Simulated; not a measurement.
## CrTe2: which magnetic order is lowest

Aim: find out whether CrTe2 carries moments, and which collinear order costs least.

Main program and level: unnamed code; PBEsol with U = 3.5 eV on Cr d; plane-wave spin-polarised DFT, collinear, PAW, self-consistent single point; PAW set soft_1.

Report form: the programs' logs are mostly left out.

### Step 1. Set-up

It takes space group P-3m1 (No. 164, trigonal). Conventional cell: a = 3.863 Å, b = 3.863 Å, c = 6.200 Å, α = 90.00°, β = 90.00°, γ = 120.00°. Nearest to Cr lie 6 Te at 2.71 Å. Nearest to Te lie 3 Cr at 2.71 Å. Farther neighbours and most contacts between anions are not listed.

### Step 2. Start 1: ferro +

The density is converged from the given moments; the state reached depends on that start.

All moments start parallel, the simplest order.

Contents of input.yaml:

```yaml
crystal:
  lattice:
    - [3.8632595901, 0.0, 0.0]
    - [-1.9316297951, 3.3456809465, 0.0]
    - [0.0, 0.0, 6.1995532122]
  atoms:
    - { symbol: Cr, position: [0.0, 0.0, 0.5], spin: 3.0 }
    - { symbol: Te, position: [0.33333333, 0.66666667, 0.25212453] }
    - { symbol: Te, position: [0.66666667, 0.33333333, 0.74787547] }
magnetization:
  spin_polarized: true
kpoints:
  mp_grid: { grid: [8, 8, 6] }
hamiltonian:
  xc: pbesol
  hubbard:
    sites: [{ species: Cr, l: d, u_eff: 3.5 }]
    projectors: ortho-atomic
  pseudopotentials: { kind: paw, paw: { folder: soft_1 }, xc_functional: pbe }
scf:
  occupations: { method: fermi_dirac, width: 0.05 }
checkpoint:
  write: ground.run
  compress: false
  write_wavefunctions: false
  write_every: 100000
```

Command:

```console
$ dft run input.yaml --threads 4 --pin off --max-ram 8192MiB --backend cpu --events-out ev --progress --plain --runs-dir out
```

Elapsed: 73 s, on 4 threads of Arm Neoverse V1, shared host; peak memory 1.4 GiB; 4.8 min of CPU time.

Site moment by atom:

```tsv
atom	site moment (μB)
Cr1	3.33
Te2	-0.26
Te3	-0.26
```

The run ends ferromagnetic, with moments up to 3.33 μB.

### Step 3. Run 2 (antiferro q=(0,1/2,1/2) +−)

Wavevectors q are in fractions of the reciprocal vectors of the first cell as typed.

Now an order with opposed moments, at the same cutoff and smearing.

To compare like with like, the orbital state of the lowest run so far is carried over.

This order needs a doubled cell of 6 atoms.

Contents of input.yaml:

```yaml
crystal:
  lattice:
    - [3.8632595901, 0.0, 0.0]
    - [-3.8632595902, 6.691361893, 0.0]
    - [-1.9316297951, 3.3456809465, 6.1995532122]
  atoms:
    - { symbol: Cr, position: [0.0, 0.75, 0.5], spin: 3.0 }
    - { symbol: Cr, position: [0.0, 0.25, 0.5], spin: -3.0 }
    - { symbol: Te, position: [0.33333333, 0.20727107, 0.25212453] }
    - { symbol: Te, position: [0.33333333, 0.70727107, 0.25212453] }
    - { symbol: Te, position: [0.66666667, 0.79272893, 0.74787547] }
    - { symbol: Te, position: [0.66666667, 0.29272893, 0.74787547] }
magnetization:
  spin_polarized: true
kpoints:
  mp_grid: { grid: [10, 5, 10] }
hamiltonian:
  xc: pbesol
  hubbard:
    occupation_matrices:
      a0_more:
        matrix:
          - [0.9763, 0.0, 0.0, 0.0, 0.0]
          - [0.0, 0.7861, 0.0, 0.0, 0.126]
          - [0.0, 0.0, 0.7861, 0.126, 0.0]
          - [0.0, 0.0, 0.126, 0.8933, 0.0]
          - [0.0, 0.126, 0.0, 0.0, 0.8933]
      a0_less:
        matrix:
          - [0.0546, 0.0, 0.0, 0.0, 0.0]
          - [0.0, 0.1863, 0.0, 0.0, -0.0917]
          - [0.0, 0.0, 0.1863, -0.0917, 0.0]
          - [0.0, 0.0, -0.0917, 0.1213, 0.0]
          - [0.0, -0.0917, 0.0, 0.0, 0.1213]
    sites:
      - { site: 0, l: d, u_eff: 3.5, starting_ns: [{ spin: up, occupation_matrix: a0_more }, { spin: down, occupation_matrix: a0_less }] }
      - { site: 1, l: d, u_eff: 3.5, starting_ns: [{ spin: up, occupation_matrix: a0_less }, { spin: down, occupation_matrix: a0_more }] }
    projectors: ortho-atomic
  pseudopotentials: { kind: paw, paw: { folder: soft_1 }, xc_functional: pbe }
scf:
  occupations: { method: fermi_dirac, width: 0.05 }
  lower_state_search: "off"
checkpoint:
  write: ground.run
  compress: false
  write_wavefunctions: false
  write_every: 100000
```

Wall time 24 s (4 threads); peak memory 2 GiB; 95 s of CPU time.

Site moment by atom:

```tsv
atom	site moment (μB)
Cr1	3.30
Cr2	-3.30
Te3	0.06
Te4	-0.06
Te5	-0.06
Te6	0.06
```

The run ends antiferromagnetic, with moments up to 3.30 μB, 27.7 meV an atom above the first run in free energy.

### Step 4. Run 3 (antiferro q=(0,0,1/2) +−)

A self-consistent run from these starting moments shows which magnetic state they lead to.

The shells start from the occupation matrices of the lowest run so far, in the hope that the orders share one orbital state.

The cell is doubled to 6 atoms to hold this order.

This run holds the same structure in another cell (b 7.727 → 3.863 Å, c 7.305 → 12.399 Å, α 58.1 → 90.0°, β 105.3 → 90.0°).

input.yaml, the sections that differ from step 3:

```yaml
crystal:
  lattice:
    - [3.8632595901, 0.0, 0.0]
    - [-1.9316297951, 3.3456809465, 0.0]
    - [0.0, 0.0, 12.3991064244]
  atoms:
    - { symbol: Cr, position: [0.0, 0.0, 0.25], spin: 3.0 }
    - { symbol: Cr, position: [0.0, 0.0, 0.75], spin: -3.0 }
    - { symbol: Te, position: [0.33333333, 0.66666667, 0.126062265] }
    - { symbol: Te, position: [0.33333333, 0.66666667, 0.626062265] }
    - { symbol: Te, position: [0.66666667, 0.33333333, 0.373937735] }
    - { symbol: Te, position: [0.66666667, 0.33333333, 0.873937735] }
kpoints:
  mp_grid: { grid: [8, 8, 3] }
# magnetization, hamiltonian, scf, checkpoint: as in step 3
```

Wall time 5.3 s (4 threads); peak memory 0.75 GiB.

Site moment by atom:

```tsv
atom	site moment (μB)
Cr1	3.39
Cr2	-3.39
Te3	-0.25
Te4	0.25
Te5	-0.25
Te6	0.25
```

The run ends antiferromagnetic, with moments up to 3.39 μB, 13.4 meV an atom below the first run in free energy.

### Step 5. Run 4 (antiferro q=(0,1/2,0) +−)

The shells start from the occupation matrices of the lowest run so far, in the hope that the orders share one orbital state.

This order needs a doubled cell of 6 atoms.

This run holds the same structure in another cell (b 3.863 → 7.727 Å, c 12.399 → 6.200 Å).

Contents of input.yaml:

```yaml
crystal:
  lattice:
    - [3.8632595901, 0.0, 0.0]
    - [-3.8632595902, 6.691361893, 0.0]
    - [0.0, 0.0, 6.1995532122]
  atoms:
    - { symbol: Cr, position: [0.0, 0.0, 0.5], spin: 3.0 }
    - { symbol: Cr, position: [0.0, 0.5, 0.5], spin: -3.0 }
    - { symbol: Te, position: [0.33333333, 0.333333335, 0.25212453] }
    - { symbol: Te, position: [0.33333333, 0.833333335, 0.25212453] }
    - { symbol: Te, position: [0.66666667, 0.166666665, 0.74787547] }
    - { symbol: Te, position: [0.66666667, 0.666666665, 0.74787547] }
magnetization:
  spin_polarized: true
kpoints:
  mp_grid: { grid: [8, 4, 6] }
hamiltonian:
  xc: pbesol
  hubbard:
    occupation_matrices:
      a0_more:
        matrix:
          - [0.9761, 0.0, 0.0, 0.0, 0.0]
          - [0.0, 0.7968, 0.0, 0.0, 0.1183]
          - [0.0, 0.0, 0.7968, 0.1183, 0.0]
          - [0.0, 0.0, 0.1183, 0.8975, 0.0]
          - [0.0, 0.1183, 0.0, 0.0, 0.8975]
      a0_less:
        matrix:
          - [0.0509, 0.0, 0.0, 0.0, 0.0]
          - [0.0, 0.178, 0.0, 0.0, -0.0847]
          - [0.0, 0.0, 0.178, -0.0847, 0.0]
          - [0.0, 0.0, -0.0847, 0.1135, 0.0]
          - [0.0, -0.0847, 0.0, 0.0, 0.1135]
    sites:
      - { site: 0, l: d, u_eff: 3.5, starting_ns: [{ spin: up, occupation_matrix: a0_more }, { spin: down, occupation_matrix: a0_less }] }
      - { site: 1, l: d, u_eff: 3.5, starting_ns: [{ spin: up, occupation_matrix: a0_less }, { spin: down, occupation_matrix: a0_more }] }
    projectors: ortho-atomic
  pseudopotentials: { kind: paw, paw: { folder: soft_1 }, xc_functional: pbe }
scf:
  occupations: { method: fermi_dirac, width: 0.05 }
  lower_state_search: "off"
checkpoint:
  write: ground.run
  compress: false
  write_wavefunctions: false
  write_every: 100000
```

Elapsed: 14 s, on 4 threads; peak memory 1.2 GiB; 54 s of CPU time.

The run ends antiferromagnetic, with moments up to 3.32 μB, 25.8 meV an atom above the first run in free energy.

### Step 6. Order 5, typed as ferro +

An open shell under U can end in several orbital states, so this order is run again from the occupation matrices of the lowest run so far.

Contents of input.yaml:

```yaml
crystal:
  lattice:
    - [3.8632595901, 0.0, 0.0]
    - [-1.9316297951, 3.3456809465, 0.0]
    - [0.0, 0.0, 6.1995532122]
  atoms:
    - { symbol: Cr, position: [0.0, 0.0, 0.5], spin: 3.0 }
    - { symbol: Te, position: [0.33333333, 0.66666667, 0.25212453] }
    - { symbol: Te, position: [0.66666667, 0.33333333, 0.74787547] }
magnetization:
  spin_polarized: true
kpoints:
  mp_grid: { grid: [8, 8, 6] }
hamiltonian:
  xc: pbesol
  hubbard:
    occupation_matrices:
      a0_more:
        matrix:
          - [0.9761, 0.0, 0.0, 0.0, 0.0]
          - [0.0, 0.7968, 0.0, 0.0, 0.1183]
          - [0.0, 0.0, 0.7968, 0.1183, 0.0]
          - [0.0, 0.0, 0.1183, 0.8975, 0.0]
          - [0.0, 0.1183, 0.0, 0.0, 0.8975]
      a0_less:
        matrix:
          - [0.0509, 0.0, 0.0, 0.0, 0.0]
          - [0.0, 0.178, 0.0, 0.0, -0.0847]
          - [0.0, 0.0, 0.178, -0.0847, 0.0]
          - [0.0, 0.0, -0.0847, 0.1135, 0.0]
          - [0.0, -0.0847, 0.0, 0.0, 0.1135]
    sites:
      - { site: 0, l: d, u_eff: 3.5, starting_ns: [{ spin: up, occupation_matrix: a0_more }, { spin: down, occupation_matrix: a0_less }] }
    projectors: ortho-atomic
  pseudopotentials: { kind: paw, paw: { folder: soft_1 }, xc_functional: pbe }
scf:
  occupations: { method: fermi_dirac, width: 0.05 }
  lower_state_search: "off"
checkpoint:
  write: ground.run
  compress: false
  write_wavefunctions: false
  write_every: 100000
```

The job ended after 4.4 s (4 threads; peak memory 0.5 GiB; 16 s of CPU time).

The run ends ferromagnetic, with moments up to 3.33 μB.

It ends on the same state as the earlier run of this order.

### Step 7. Run 6 (antiferro q=(0,1/2,1/2) +−)

An open shell under U can end in several orbital states, so this order is run again from the occupation matrices of the lowest run so far.

input.yaml, as its differences from that of step 6:

```diff
@@ -3,8 +3,11 @@
     - [3.8632595901, 0.0, 0.0]
-    - [-1.9316297951, 3.3456809465, 0.0]
-    - [0.0, 0.0, 6.1995532122]
+    - [-3.8632595902, 6.691361893, 0.0]
+    - [-1.9316297951, 3.3456809465, 6.1995532122]
   atoms:
-    - { symbol: Cr, position: [0.0, 0.0, 0.5], spin: 3.0 }
-    - { symbol: Te, position: [0.33333333, 0.66666667, 0.25212453] }
-    - { symbol: Te, position: [0.66666667, 0.33333333, 0.74787547] }
+    - { symbol: Cr, position: [0.0, 0.75, 0.5], spin: 3.0 }
+    - { symbol: Cr, position: [0.0, 0.25, 0.5], spin: -3.0 }
+    - { symbol: Te, position: [0.33333333, 0.20727107, 0.25212453] }
+    - { symbol: Te, position: [0.33333333, 0.70727107, 0.25212453] }
+    - { symbol: Te, position: [0.66666667, 0.79272893, 0.74787547] }
+    - { symbol: Te, position: [0.66666667, 0.29272893, 0.74787547] }
 magnetization:
@@ -12,3 +15,3 @@
 kpoints:
-  mp_grid: { grid: [8, 8, 6] }
+  mp_grid: { grid: [10, 5, 10] }
 hamiltonian:
@@ -33,2 +36,3 @@
       - { site: 0, l: d, u_eff: 3.5, starting_ns: [{ spin: up, occupation_matrix: a0_more }, { spin: down, occupation_matrix: a0_less }] }
+      - { site: 1, l: d, u_eff: 3.5, starting_ns: [{ spin: up, occupation_matrix: a0_less }, { spin: down, occupation_matrix: a0_more }] }
     projectors: ortho-atomic
```

It took 23 s on 4 threads; peak memory 2 GiB.

The run ends antiferromagnetic, with moments up to 3.30 μB, 27.7 meV an atom above the first run in free energy.

It ends on the same state as the earlier run of this order.

### Step 8. The states side by side

Lowest of the starts tried; no proof of the ground state. Ranking, by row:

```tsv
typed order	final state	order kept	energy over the lowest (meV an atom)	energy (meV a magnetic atom)	largest moment (μB)	net moment (μB a cell)	atoms
antiferro q=(0,0,1/2) +-	antiferromagnetic	yes	0	0	3.394	0	6
ferro +	ferromagnetic	yes	13.41	40.23	3.334	2.758	3
antiferro q=(0,1/2,0) +-	antiferromagnetic	yes	39.17	117.5	3.321	0	6
antiferro q=(0,1/2,1/2) +-	antiferromagnetic	yes	41.14	123.4	3.3	0	6
```

### Step 9. Check by the couplings

Couplings from a run on the lowest state (constrained moments), for some of the shells:

```tsv
pair	distance (Å)	mean J (meV)	range within the shell (meV)
Cr–Cr	3.86	11.4	0
Cr–Cr	6.20	0.918	0
Cr–Cr	6.69	2.05	0
Cr–Cr	7.30	-0.194	0
Cr–Cr	7.73	-0.317	0
Cr–Cr	9.12	-1.27	2.1
Cr–Cr	9.91	-0.134	0
Cr–Cr	10.22	-0.396	0
```

With E = −Σ J e·e over ordered pairs, summed pair by pair out to 11.59 Å, the orders cost (meV a magnetic atom):

```tsv
typed order	self-consistent	from the couplings
antiferro q=(0,0,1/2) +-	0.0	0.0
ferro +	40.2	34.7
antiferro q=(0,1/2,0) +-	117.5	112.9
antiferro q=(0,1/2,1/2) +-	123.4	125.1
```

### Step 10. Outcome

```yaml
lowest_state_found: antiferromagnetic (typed antiferro q=(0,0,1/2) +−)
largest_site_moment_in_that_state: 3.39 μB
net_moment_a_cell_in_that_state: 0 μB
next_state: ferromagnetic, 40.2 meV a magnetic atom higher
```

In words: Of the runs that finished, the antiferromagnetic state from the start «antiferro q=(0,0,1/2) +−» lies lowest, with moments up to 3.39 μB, 40 meV a magnetic atom below the next, a ferromagnetic state. The moments on Cr change by no more than 3 % between the orders, so they keep their size. The couplings rank the orders as the self-consistent runs do; the largest miss is 5.53 meV, on an order at 40.2 meV.

Caveats: The k meshes of the cells are not all equivalent, which blurs small differences. Only free energies at a smearing of 0.05 eV are compared; with states at the Fermi level the differences shift at zero width. Only the starts of this study were tried, which is no proof of the ground state: further patterns and wavevectors are not in the ranking. The cell is a computed entry of a database, at its computed volume; whether it is the phase that this substance takes at low temperature was not checked, so the results belong to this structure alone. The program's own search for lower states was off in the run that this rests on. This state has no gap, for one spin at least. Whether the real crystal is a metal was not checked: correlation or a distortion that this level or cell lacks can open a gap in such compounds, and a U can create order in a metal.

[Logs and program files are shortened in this print: banners, set-up blocks, solver, clock and traceback lines can be left out without a mark of their own.]

[Logs are printed without paths, hosts, clocks, repeated set-up lines and the standing remarks that a program may print on its own settings, such as how far it seeks lower states.]

[Hosts, paths, dates, database ids (printed as entryN), source tags and the programs' standing remarks are cut or masked in the printed files.]

[Where a cell is said to come from a database of computed structures, the database is the Materials Project.]
